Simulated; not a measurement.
## TiCr2Se4: which magnetic order is lowest

Does TiCr2Se4 prefer parallel or opposed moments?

Method: LDA with U = 2.8 eV on Cr d and U = 2.4 eV on Ti d; plane-wave spin-polarised DFT, collinear, default PAW files, self-consistent single point.

This is a report of a sequence of runs, with most program output left out.

## 1. The starting structure

The structure is monoclinic, space group Cm (No. 8). The conventional cell has a = 13.498 Å, b = 3.631 Å, c = 6.398 Å, α = 90.00°, β = 116.45°, γ = 90.00°. Nearest to Ti lie 6 Se at 2.50 to 2.71 Å. Nearest to Cr lie 6 Se at 2.54 to 2.64 Å. Nearest to Cr lie 6 Se at 2.59 to 2.63 Å. Nearest to Se lie 3 Cr at 2.61 to 2.63 Å and 2 Ti at 2.67 Å. Se has 4 Cr at 2.62 to 2.64 Å and 1 Ti at 2.71 Å nearest. Nearest to Se lie 1 Ti at 2.50 Å and 3 Cr at 2.54 to 2.59 Å. Farther neighbours and most contacts between anions are not listed.

Coordinates:

```cif
data_structure
_symmetry_space_group_name_H-M 'P 1'
_symmetry_Int_Tables_number 1
_cell_length_a 6.9890
_cell_length_b 6.9890
_cell_length_c 6.3975
_cell_angle_alpha 115.474
_cell_angle_beta 115.474
_cell_angle_gamma 30.109
_cell_volume 140.35
loop_
_atom_site_label
_atom_site_type_symbol
_atom_site_fract_x
_atom_site_fract_y
_atom_site_fract_z
_atom_site_occupancy
Ti1 Ti 0.75591 0.75591 0.78785 1
Cr2 Cr 0.24184 0.24184 0.21665 1
Cr3 Cr 0.50150 0.50150 0.50178 1
Se4 Se 0.13474 0.13474 0.47018 1
Se5 Se 0.86580 0.86580 0.52175 1
Se6 Se 0.61835 0.61835 0.95129 1
Se7 Se 0.38186 0.38186 0.05051 1
```

## 2. Start 1: ferro +++

The first start has every moment pointing the same way.

File input.yaml:

```yaml
crystal:
  lattice:
    - [6.7490984323, -1.8152705, 0.0]
    - [6.7490984323, 1.8152705, 0.0]
    - [-2.8493858556, 0.0, 5.727950203]
  atoms:
    - { symbol: Ti, position: [0.755908, 0.755908, 0.787848], spin: 1.0 }
    - { symbol: Cr, position: [0.2418375, 0.2418375, 0.216645], spin: 3.0 }
    - { symbol: Cr, position: [0.5014995, 0.5014995, 0.50178], spin: 3.0 }
    - { symbol: Se, position: [0.1347395, 0.1347395, 0.47018] }
    - { symbol: Se, position: [0.8658045, 0.8658045, 0.521747] }
    - { symbol: Se, position: [0.618353, 0.618353, 0.951294] }
    - { symbol: Se, position: [0.3818615, 0.3818615, 0.050506] }
magnetization:
  spin_polarized: true
kpoints:
  mp_grid: { grid: [8, 8, 4] }
hamiltonian:
  xc: lda
  hubbard:
    sites:
      - { species: Cr, l: d, u_eff: 2.8 }
      - { species: Ti, l: d, u_eff: 2.4 }
    projectors: ortho-atomic
scf:
  occupations: { method: fermi_dirac, width: 0.02 }
checkpoint:
  write: ground.run
  compress: false
  write_wavefunctions: false
  write_every: 100000
output:
  write_density: true
  write_potential: true
  elf: true
  volumetric_format: npy
```

Started as:

```
> dft run input.yaml --threads 4 --pin off --max-ram 8192MiB --backend cpu --events-out ev --progress --plain --runs-dir out
```

The job ended after 5 min (4 threads of Arm Neoverse V1, shared host; peak memory 6.1 GiB; 20 min of CPU time).

Site moment by atom:

```
atom  site moment (μB)
 Ti1              0.82
 Cr2              3.30
 Cr3              3.52
 Se4             -0.13
 Se5             -0.18
 Se6             -0.15
 Se7             -0.13
```

The run ends ferromagnetic, with moments up to 3.52 μB.

Spin density in the ac plane of the conventional cell at fractional y = 0.000, with atoms of Ti and Cr and Se within 0.2 Å of it.

Values in e/Å³, 10 rows by 16 columns, each cell a mean:
```
 0.0  0.0  0.0  0.0  0.0 -0.1  0.0  0.0  0.0  0.0  0.0  0.0  0.3  0.1  0.0  0.0
 0.0  0.0  0.0  0.0  0.0  0.0  0.0  0.0  0.0  0.0  0.0  0.5  2.5  0.3  0.0  0.0
 0.0  0.0  0.0  0.0  0.0  0.0  0.0  0.0  0.0  0.0  0.1  1.4  2.0  0.1  0.0  0.0
 0.0  0.0  0.0  0.0  0.0  0.0  0.0  0.1  0.4  0.1  0.1  0.4  0.2  0.0  0.0  0.0
 0.0  0.0  0.0  0.0  0.0  0.0  0.0  1.4  2.6  0.2  0.0  0.0  0.0  0.0  0.0  0.0
 0.0  0.0  0.0  0.0  0.1  0.0  0.1  1.7  1.3  0.1  0.0  0.0  0.0  0.0  0.0  0.0
 0.0  0.0  0.0  0.1  0.4  0.0  0.1  0.2  0.1  0.0  0.0  0.0  0.0  0.0  0.0  0.0
 0.0  0.0  0.0  0.3  0.4  0.0  0.0  0.0  0.0  0.0  0.0  0.0  0.0  0.0  0.0  0.0
 0.0  0.0  0.0  0.5  0.2  0.0  0.0  0.0  0.0  0.0  0.0  0.0  0.0  0.0  0.0  0.0
 0.0  0.0  0.0  0.2  0.0  0.0  0.0  0.0  0.0  0.0  0.0  0.0  0.0  0.0  0.0  0.0
```
Columns run along a (13.5 Å), rows up along c (6.4 Å), edges of the conventional cell, whose origin can differ from the input's. Atoms in or near the plane, at fractional coordinates: Ti at (0.24, 0.21), Cr at (0.76, 0.78), Cr at (0.50, 0.50), Se at (0.87, 0.53), Se at (0.13, 0.48), Se at (0.38, 0.05), Se at (0.62, 0.95).

Valence density in the ac plane of the conventional cell at fractional y = 0.000, with atoms of Ti and Cr and Se within 0.2 Å of it. It is the smooth field of the valence electrons, not physical close to the nuclei.

Values in e/Å³, 10 rows by 16 columns, each cell a mean:
```
 0  0  0  0  0  2  2  0  0 14 12  0  1  0  0  0
 0  0  0  0  0  0  0  0  0  3  1  2 10  1  0  0
 0  0  0  0  0  0  0  0  0  0  0  5  9  0  0  0
 0  0  1  0  0  0  0  0  1  0  0  1  1  1  3  0
 0  2 13  1  0  0  0  5 10  0  0  0  0 15 12  0
 0  6 14  0  0  0  0  7  5  0  0  0  0  5  1  0
 0  1  1  1  2  0  0  1  0  0  0  0  0  0  0  0
 0  0  0  5  6  0  1  0  0  0  0  0  0  0  0  0
 0  0  0  5  2  1  6  1  0  0  0  0  0  0  0  0
 0  0  0  1  0  7 19  0  0  2  5  0  0  0  0  0
```
Columns run along a (13.5 Å), rows up along c (6.4 Å), edges of the conventional cell, whose origin can differ from the input's. Atoms in or near the plane, at fractional coordinates: Ti at (0.24, 0.21), Cr at (0.76, 0.78), Cr at (0.50, 0.50), Se at (0.87, 0.53), Se at (0.13, 0.48), Se at (0.38, 0.05), Se at (0.62, 0.95).

ELF in the ac plane of the conventional cell at fractional y = 0.000, with atoms of Ti and Cr and Se within 0.2 Å of it. It is the smooth field of the valence electrons, not physical close to the nuclei.

Ten even steps from '0' (0.01) to '9' (0.92), each cell a mean:
```
00011111125776688612785226752111111000
00001110124677886215885357633552110000
00000000013566642016887777337874111100
00000001111233210025788764269973134431
10000134321110000013566532379842477763
10013567641000000011122211366425888875
11246788752000001124421111122258877885
12577668751000111368741111111477535874
14775247741011112699841111112676226863
26873268631111113799621110013686567641
37876688422211113575311000014788776411
37888985246410111222110000014788753101
26788853566511343321100000013565420000
13566425524524677753100012222232100000
01222115425447888874001355542110000000
00000014664477657873025777753100000000
00000003543686237862157877764111110000
00001111124774258841488546763111111000
```
Columns run along a (13.5 Å), rows up along c (6.4 Å), edges of the conventional cell, whose origin can differ from the input's. Atoms in or near the plane, at fractional coordinates: Ti at (0.24, 0.21), Cr at (0.76, 0.78), Cr at (0.50, 0.50), Se at (0.87, 0.53), Se at (0.13, 0.48), Se at (0.38, 0.05), Se at (0.62, 0.95).

## 3. Start 2: ferri +−−

Now an order with opposed moments, at the same cutoff and smearing.

To compare like with like, the orbital state of the lowest run so far is carried over.

File input.yaml:

```yaml
crystal:
  lattice:
    - [6.7490984323, -1.8152705, 0.0]
    - [6.7490984323, 1.8152705, 0.0]
    - [-2.8493858556, 0.0, 5.727950203]
  atoms:
    - { symbol: Ti, position: [0.755908, 0.755908, 0.787848], spin: 1.0 }
    - { symbol: Cr, position: [0.2418375, 0.2418375, 0.216645], spin: -3.0 }
    - { symbol: Cr, position: [0.5014995, 0.5014995, 0.50178], spin: -3.0 }
    - { symbol: Se, position: [0.1347395, 0.1347395, 0.47018] }
    - { symbol: Se, position: [0.8658045, 0.8658045, 0.521747] }
    - { symbol: Se, position: [0.618353, 0.618353, 0.951294] }
    - { symbol: Se, position: [0.3818615, 0.3818615, 0.050506] }
magnetization:
  spin_polarized: true
kpoints:
  mp_grid: { grid: [8, 8, 4] }
hamiltonian:
  xc: lda
  hubbard:
    occupation_matrices:
      a0_more:
        matrix:
          - [0.7752, 0.082, 0.0, 0.0331, 0.0]
          - [0.082, 0.2886, 0.0, 0.0978, 0.0]
          - [0.0, 0.0, 0.2951, 0.0, -0.0975]
          - [0.0331, 0.0978, 0.0, 0.2892, 0.0]
          - [0.0, 0.0, -0.0975, 0.0, 0.2562]
      a0_less:
        matrix:
          - [0.0801, -0.0253, 0.0, -0.0297, 0.0]
          - [-0.0253, 0.1787, 0.0, 0.0806, 0.0]
          - [0.0, 0.0, 0.2263, 0.0, -0.0739]
          - [-0.0297, 0.0806, 0.0, 0.1865, 0.0]
          - [0.0, 0.0, -0.0739, 0.0, 0.1426]
      a1_more:
        matrix:
          - [0.9624, 0.0482, 0.0, 0.0511, 0.0]
          - [0.0482, 0.8082, 0.0, -0.1574, 0.0]
          - [0.0, 0.0, 0.7519, 0.0, 0.1219]
          - [0.0511, -0.1574, 0.0, 0.8358, 0.0]
          - [0.0, 0.0, 0.1219, 0.0, 0.9087]
      a1_less:
        matrix:
          - [0.0579, -0.0186, 0.0, -0.0195, 0.0]
          - [-0.0186, 0.1328, 0.0, 0.068, 0.0]
          - [0.0, 0.0, 0.1665, 0.0, -0.057]
          - [-0.0195, 0.068, 0.0, 0.1211, 0.0]
          - [0.0, 0.0, -0.057, 0.0, 0.0846]
      a2_more:
        matrix:
          - [0.7749, 0.0454, 0.0, 0.0045, 0.0]
          - [0.0454, 0.9585, 0.0, 0.0036, 0.0]
          - [0.0, 0.0, 0.9745, 0.0, -0.0269]
          - [0.0045, 0.0036, 0.0, 0.9809, 0.0]
          - [0.0, 0.0, -0.0269, 0.0, 0.7066]
      a2_less:
        matrix:
          - [0.1503, -0.0198, 0.0, -0.0024, 0.0]
          - [-0.0198, 0.0557, 0.0, -0.0112, 0.0]
          - [0.0, 0.0, 0.0414, 0.0, 0.0094]
          - [-0.0024, -0.0112, 0.0, 0.0507, 0.0]
          - [0.0, 0.0, 0.0094, 0.0, 0.1592]
    sites:
      - { site: 0, l: d, u_eff: 2.4, starting_ns: [{ spin: up, occupation_matrix: a0_more }, { spin: down, occupation_matrix: a0_less }] }
      - { site: 1, l: d, u_eff: 2.8, starting_ns: [{ spin: up, occupation_matrix: a1_less }, { spin: down, occupation_matrix: a1_more }] }
      - { site: 2, l: d, u_eff: 2.8, starting_ns: [{ spin: up, occupation_matrix: a2_less }, { spin: down, occupation_matrix: a2_more }] }
    projectors: ortho-atomic
scf:
  occupations: { method: fermi_dirac, width: 0.02 }
  lower_state_search: "off"
checkpoint:
  write: ground.run
  compress: false
  write_wavefunctions: false
  write_every: 100000
```

The job ended after 66 s (4 threads; peak memory 1.4 GiB; 4.3 min of CPU time).

Site moment by atom:

| atom | site moment (μB) |
| --- | --- |
| Ti1 | 0.69 |
| Cr2 | -3.25 |
| Cr3 | -3.44 |
| Se4 | 0.11 |
| Se5 | 0.17 |
| Se6 | 0.13 |
| Se7 | 0.08 |

The program warns that the typed orbital occupations were not kept in this run.

The run ends ferrimagnetic, with moments up to 3.44 μB, 27.3 meV an atom above the first run in free energy.

## 4. Run 3 (antiferro q=(1/2,1/2,1/2) +−+−−+)

Wavevectors q are in fractions of the reciprocal vectors of the first cell as typed.

To compare like with like, the orbital state of the lowest run so far is carried over.

The cell is doubled to 14 atoms to hold this order.

Edit input.yaml of step 3 so:

```diff
@@ -2,13 +2,20 @@
   lattice:
-    - [6.7490984323, -1.8152705, 0.0]
-    - [6.7490984323, 1.8152705, 0.0]
-    - [-2.8493858556, 0.0, 5.727950203]
+    - [13.4981968646, -3.630541, 0.0]
+    - [13.4981968646, 0.0, 0.0]
+    - [3.8997125767, -1.8152705, 5.727950203]
   atoms:
-    - { symbol: Ti, position: [0.755908, 0.755908, 0.787848], spin: 1.0 }
-    - { symbol: Cr, position: [0.2418375, 0.2418375, 0.216645], spin: -3.0 }
-    - { symbol: Cr, position: [0.5014995, 0.5014995, 0.50178], spin: -3.0 }
-    - { symbol: Se, position: [0.1347395, 0.1347395, 0.47018] }
-    - { symbol: Se, position: [0.8658045, 0.8658045, 0.521747] }
-    - { symbol: Se, position: [0.618353, 0.618353, 0.951294] }
-    - { symbol: Se, position: [0.3818615, 0.3818615, 0.050506] }
+    - { symbol: Ti, position: [0.606076, 0.755908, 0.787848], spin: 1.0 }
+    - { symbol: Ti, position: [0.106076, 0.755908, 0.787848], spin: -1.0 }
+    - { symbol: Cr, position: [0.8916775, 0.2418375, 0.216645], spin: 3.0 }
+    - { symbol: Cr, position: [0.3916775, 0.2418375, 0.216645], spin: -3.0 }
+    - { symbol: Cr, position: [0.74911, 0.5014995, 0.50178], spin: -3.0 }
+    - { symbol: Cr, position: [0.24911, 0.5014995, 0.50178], spin: 3.0 }
+    - { symbol: Se, position: [0.76491, 0.1347395, 0.47018] }
+    - { symbol: Se, position: [0.26491, 0.1347395, 0.47018] }
+    - { symbol: Se, position: [0.7391265, 0.8658045, 0.521747] }
+    - { symbol: Se, position: [0.2391265, 0.8658045, 0.521747] }
+    - { symbol: Se, position: [0.524353, 0.618353, 0.951294] }
+    - { symbol: Se, position: [0.024353, 0.618353, 0.951294] }
+    - { symbol: Se, position: [0.974747, 0.3818615, 0.050506] }
+    - { symbol: Se, position: [0.474747, 0.3818615, 0.050506] }
 magnetization:
@@ -16,3 +23,3 @@
 kpoints:
-  mp_grid: { grid: [8, 8, 4] }
+  mp_grid: { grid: [7, 7, 7] }
 hamiltonian:
@@ -65,4 +72,7 @@
       - { site: 0, l: d, u_eff: 2.4, starting_ns: [{ spin: up, occupation_matrix: a0_more }, { spin: down, occupation_matrix: a0_less }] }
-      - { site: 1, l: d, u_eff: 2.8, starting_ns: [{ spin: up, occupation_matrix: a1_less }, { spin: down, occupation_matrix: a1_more }] }
-      - { site: 2, l: d, u_eff: 2.8, starting_ns: [{ spin: up, occupation_matrix: a2_less }, { spin: down, occupation_matrix: a2_more }] }
+      - { site: 1, l: d, u_eff: 2.4, starting_ns: [{ spin: up, occupation_matrix: a0_less }, { spin: down, occupation_matrix: a0_more }] }
+      - { site: 2, l: d, u_eff: 2.8, starting_ns: [{ spin: up, occupation_matrix: a1_more }, { spin: down, occupation_matrix: a1_less }] }
+      - { site: 3, l: d, u_eff: 2.8, starting_ns: [{ spin: up, occupation_matrix: a1_less }, { spin: down, occupation_matrix: a1_more }] }
+      - { site: 4, l: d, u_eff: 2.8, starting_ns: [{ spin: up, occupation_matrix: a2_less }, { spin: down, occupation_matrix: a2_more }] }
+      - { site: 5, l: d, u_eff: 2.8, starting_ns: [{ spin: up, occupation_matrix: a2_more }, { spin: down, occupation_matrix: a2_less }] }
     projectors: ortho-atomic
```

Run time: 5.7 min. Hardware: 4 threads; peak memory 5 GiB.

Site moment by atom:

```
atom  site moment (μB)
 Ti1              0.71
 Ti2             -0.71
 Cr3              3.15
 Cr4             -3.15
 Cr5             -3.50
 Cr6              3.50
 Se7             -0.09
 Se8              0.09
 Se9              0.01
Se10             -0.01
Se11             -0.08
Se12              0.08
Se13             -0.05
Se14              0.05
```

The run ends antiferromagnetic, with moments up to 3.50 μB, 62.1 meV an atom above the first run in free energy.

(Part 1 of 2 ends here.)

[Logs and program files are shortened in this print: banners, set-up blocks, solver, clock and traceback lines can be left out without a mark of their own.]

[Logs are printed without paths, hosts, clocks, repeated set-up lines and the standing remarks that a program may print on its own settings, such as how far it seeks lower states.]

[Hosts, paths, dates, database ids (printed as entryN), source tags and the programs' standing remarks are cut or masked in the printed files.]

[Where a cell is said to come from a database of computed structures, the database is the Materials Project.]
